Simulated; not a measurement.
## CuBiP2Se6 (layers cut from the bulk crystal): the gap up the ladder of methods

Which level of theory is worth its cost for the gap of CuBiP2Se6 (layers cut from the bulk crystal)?

Method: density functionals, hybrids and G0W0, plane waves, PAW.

Most raw output is cut from this account.

In doubt: one-shot GW on d or f shells is unsure (step 5), so the values of those runs are not to be relied on.

## Step 1: Set-up

The cell holds 10 atoms: 6 Se, 2 P, 1 Bi and 1 Cu. Its edges and angles: a = 6.412 Å, b = 6.412 Å, c = 30.100 Å, α = 90.0°, β = 90.0°, γ = 120.0°. It derives from CuBiP2Se6. Vacuum lies along c.

Structure file:

```cif
data_structure
_symmetry_space_group_name_H-M 'P 1'
_symmetry_Int_Tables_number 1
_cell_length_a 6.4120
_cell_length_b 6.4120
_cell_length_c 30.1000
_cell_angle_alpha 90.000
_cell_angle_beta 90.000
_cell_angle_gamma 120.000
_cell_volume 1071.74
loop_
_atom_site_label
_atom_site_type_symbol
_atom_site_fract_x
_atom_site_fract_y
_atom_site_fract_z
_atom_site_occupancy
Se1 Se 0.02776 0.71136 0.44275 1
Se2 Se 0.68360 0.97224 0.44275 1
Se3 Se 0.28864 0.31640 0.44275 1
P4 P 0.33333 0.66667 0.46236 1
Bi5 Bi 0.66667 0.33333 0.50000 1
Cu6 Cu 0.00000 0.00000 0.50000 1
P7 P 0.33333 0.66667 0.53764 1
Se8 Se 0.28864 0.97224 0.55725 1
Se9 Se 0.02776 0.31640 0.55725 1
Se10 Se 0.68360 0.71136 0.55725 1
```

The structure was relaxed with PBEsol-D3(BJ). At the settings of the band run the largest force is still 0.05 eV/Å. The runs that relaxed it are not among those shown. Spin-orbit coupling is left out unless a step names it. The default PAW set here is soft_2. Its files were made with PBE. The Coulomb interaction is cut off across the vacuum.

## Step 2: PBEsol on the 3×3×1 mesh

Levels along a band path, at the cheap level, show where the edges lie and whether the meshes to come will hold them.

This step: DFT, PBEsol, plane waves, PAW.

The input, input.yaml:

```yaml
crystal:
  lattice:
    - [6.4120419075, 0.0, 0.0]
    - [-3.2060209537, 5.552991182, 0.0]
    - [0.0, 0.0, 30.1]
  atoms:
    - { symbol: Se, position: [0.0277560998, 0.7113559437, 0.442750352] }
    - { symbol: Se, position: [0.6835998438, 0.9722439002, 0.442750352] }
    - { symbol: Se, position: [0.2886440563, 0.3164001562, 0.442750352] }
    - { symbol: P, position: [0.3333333333, 0.6666666667, 0.4623559856] }
    - { symbol: Bi, position: [0.6666666667, 0.3333333333, 0.5] }
    - { symbol: Cu, position: [0.0, 0.0, 0.5] }
    - { symbol: P, position: [0.3333333333, 0.6666666667, 0.5376440144] }
    - { symbol: Se, position: [0.2886440563, 0.9722439002, 0.557249648] }
    - { symbol: Se, position: [0.0277560998, 0.3164001562, 0.557249648] }
    - { symbol: Se, position: [0.6835998438, 0.7113559437, 0.557249648] }
  periodic: [true, true, false]
kpoints:
  mp_grid: { grid: [3, 3, 1] }
  band_path:
    path:
      - [0, 0, 0]
      - [0.5, 0, 0]
      - [0.3333333333333, 0.3333333333333, 0]
      - [0, 0, 0]
    npoints: 10
hamiltonian:
  xc: pbesol
scf:
  occupations: { method: fermi_dirac, width: 0.02 }
  n_extra_bands: 7
output:
  eigenvalues: true
  forces: true
  stress: true
  write_density: true
  write_potential: true
  elf: true
  volumetric_format: npy
```

Started as:

```sh
$ dft run input.yaml --threads 4 --pin off --max-ram 17510MiB --backend cpu --events-out ev --progress --plain --runs-dir out
```

Wall time 54 s (4 threads of Arm Neoverse V1, shared host); peak memory 2.9 GiB.

This step gave:

- filled bands: 70
- gap: 0.8299 eV
- valence top at: k = (0.133, 0.133, 0.000)
- conduction bottom at: Γ
- least direct gap: 0.8973 eV
- cell height: 30.1 Å
- thickness between outer atoms: 3.446 Å
- ionisation potential (top face): 5.028 eV
- electron affinity (top face): 4.198 eV

The gap is indirect, with the least direct gap 0.07 eV higher.

## Step 3: PBEsol+SOC on the 3×3×1 mesh

The many-body steps leave out spin-orbit coupling, so its effect is taken from a two-component run, with twice the bands.

This step: DFT, PBEsol with spin-orbit coupling, plane waves, PAW.

input.yaml, as its differences from that of step 2:

```diff
@@ -21,7 +21,7 @@
     path:
-      - [0, 0, 0]
-      - [0.5, 0, 0]
-      - [0.3333333333333, 0.3333333333333, 0]
-      - [0, 0, 0]
-    npoints: 10
+      - [0.0, 0.0, 0.0]
+      - [0.5, 0.0, 0.0]
+      - [0.3333333333, 0.3333333333, 0.0]
+      - [0.1333333333, 0.1333333333, 0.0]
+    npoints: 1
 hamiltonian:
@@ -30,3 +30,6 @@
   occupations: { method: fermi_dirac, width: 0.02 }
-  n_extra_bands: 7
+  n_extra_bands: 14
+magnetization:
+  noncollinear: true
+  spin_orbit: true
 output:
```

It took 3.3 min on 4 threads; peak memory 7.4 GiB.

This step gave:

```
gap                             : 0.6658 eV
valence top at                  : k = (0.133, 0.133, 0.000)
conduction bottom at            : Γ
least direct gap                : 0.6860 eV
cell height                     : 30.1 Å
thickness between outer atoms   : 3.446 Å
ionisation potential (top face) : 5.038 eV
electron affinity (top face)    : 4.372 eV
```

The gap stands −0.16 eV against PBEsol.

## Step 4: HSE06 on the 3×3×1 mesh

HSE06 mixes in a quarter of exact exchange at short range. Exchange couples all pairs of k points, which makes a full band path dear, so levels are read on the mesh and at chosen points.

This step: DFT, HSE06, plane waves, PAW.

input.yaml, as its differences from that of step 3:

```diff
@@ -27,16 +27,7 @@
 hamiltonian:
-  xc: pbesol
+  xc: hse06
 scf:
-  occupations: { method: fermi_dirac, width: 0.02 }
-  n_extra_bands: 14
-magnetization:
-  noncollinear: true
-  spin_orbit: true
+  occupations: { method: fixed }
+  n_extra_bands: 7
 output:
   eigenvalues: true
-  forces: true
-  stress: true
-  write_density: true
-  write_potential: true
-  elf: true
-  volumetric_format: npy
```

Elapsed: 8.3 min, on 4 threads; peak memory 13 GiB.

This step gave:

```
gap                             : 1.868 eV
valence top at                  : k = (0.133, 0.133, 0.000)
conduction bottom at            : Γ
least direct gap                : 1.975 eV
ionisation potential (top face) : 5.700 eV
electron affinity (top face)    : 3.832 eV
```

The gap stands +1.04 eV against PBEsol.

## Step 5: G0W0@PBEsol, 3×3×1 mesh, 860 empty bands, screening to 50 eV

G0W0 replaces the xc potential by the self-energy, built once from these orbitals. Only a window of levels is corrected, while the sums run over the empty bands that the input names.

This step: G0W0 on PBEsol, plane waves, PAW.

input.yaml, as its differences from that of step 4:

```diff
@@ -19,15 +19,12 @@
   mp_grid: { grid: [3, 3, 1] }
-  band_path:
-    path:
-      - [0.0, 0.0, 0.0]
-      - [0.5, 0.0, 0.0]
-      - [0.3333333333, 0.3333333333, 0.0]
-      - [0.1333333333, 0.1333333333, 0.0]
-    npoints: 1
 hamiltonian:
-  xc: hse06
+  xc: pbesol
 scf:
   occupations: { method: fixed }
-  n_extra_bands: 7
-output:
-  eigenvalues: true
+  convergence: { dr2_threshold: 1.0e-10 }
+gw:
+  n_empty_bands: 860
+  ecut_chi: 50.0
+  qp_bands: [v3, c3]
+  qp_kpoints: band_edges
+  screening: { model: contour_deformation }
```

The job ended after 18 min (4 threads; peak memory 12 GiB).

Numbers from this step:

```yaml
bands_summed: 930
plane_waves_in_the_screening_matrix: 875
g0w0_gap_on_the_mesh: 1.929 eV
k_of_the_valence_top: 0, 0.3333, 0
k_of_the_conduction_bottom: 0, 0, 0
starting_gap_on_the_mesh: 0.8938 eV
least_direct_g0w0_gap_on_the_computed_points: 1.935 eV
```

The gap on the mesh goes from 0.89 eV to 1.93 eV, a correction of +1.04 eV. The program marks an edge row as in doubt. Between the two edge states, bare exchange in place of the xc potential would open the gap by 8.74 eV, and correlation takes back 7.70 eV. The start differs from the 0.83 eV found before because this mesh misses an edge.

## Step 6: Gap and cost by level

Times are wall times on 4 threads of Arm Neoverse V1, shared host, good to a factor of about two. G0W0 rows are gaps on the mesh, lowered by the amount that the mesh misses the start's edges, a rough step that assumes the same correction there, and left as they are where G0W0 moved an edge. Each GW time includes its own self-consistent start, and the row with a band path holds that path's cost.

```csv
level,mesh,"empty bands, cutoff",gap (eV),least direct gap (eV),time
PBEsol,3×3×1,-,0.83,0.90,54 s
PBEsol+SOC,3×3×1,-,0.67,0.69,3.3 min
HSE06,3×3×1,-,1.87,1.97,8.3 min
G0W0@PBEsol,3×3×1,"860, 50 eV",1.87,-,18 min
```

## Step 7: Results

| Quantity | Value |
| --- | --- |
| PBEsol | 0.83 eV |
| PBEsol+SOC | 0.67 eV |
| HSE06 | 1.87 eV |
| G0W0@PBEsol | 1.87 eV (930 bands) |
| how G0W0 is read | gap on the mesh, lowered by the amount that the mesh misses the start's edges, a rough step that assumes the same correction there |
| known limits | not at the basis limit; coarse mesh for a sheet; d shell near the gap, gap tends to lie low; no spin-orbit coupling |

What this shows: The lowest rung within 0.25 eV of G0W0@PBEsol is HSE06 (1.87 eV). Of the functionals, HSE06 lies nearest G0W0@PBEsol (+0.003 eV), at 0.47 times its time. Spin-orbit coupling changes the PBEsol gap by −0.16 eV; only rows marked SOC hold it. Bands and cutoff are finite, so the gap is not at the basis limit. The miss can reach some tenths of an eV and take either sign; the mesh is an error of its own. Where an edge is built on 6p states of lead, bismuth or thallium, scalar-relativistic gaps usually stand too wide, by a few tenths to over one eV. The mesh in the plane is coarse for a sheet; gap and any exciton binding can still move on denser ones. A d shell, filled or nearly so, lies near the gap. One-shot GW converges very slowly in bands there, not always from below, and on a semilocal start the gap tends to come out low; starts rich in exact exchange can overshoot instead. The program marks a band-edge row as in doubt, so the gap is less sure than its digits.

[Paths, hosts, dates, memory and timing lines, banners, echoed tables and standing remarks are left out of the program output.]

[Logs are printed without paths, hosts, clocks, repeated set-up lines and the standing remarks that a program may print on its own settings, such as how far it seeks lower states.]

[Runs of the session that timed out or met a known fault of the program may be left out.]

[Cells called generated may have been cut or substituted from an entry of the Crystallography Open Database or the Materials Project.]

[Hosts, paths, dates, database ids (printed as entryN), source tags and the programs' standing remarks are cut or masked in the printed files.]
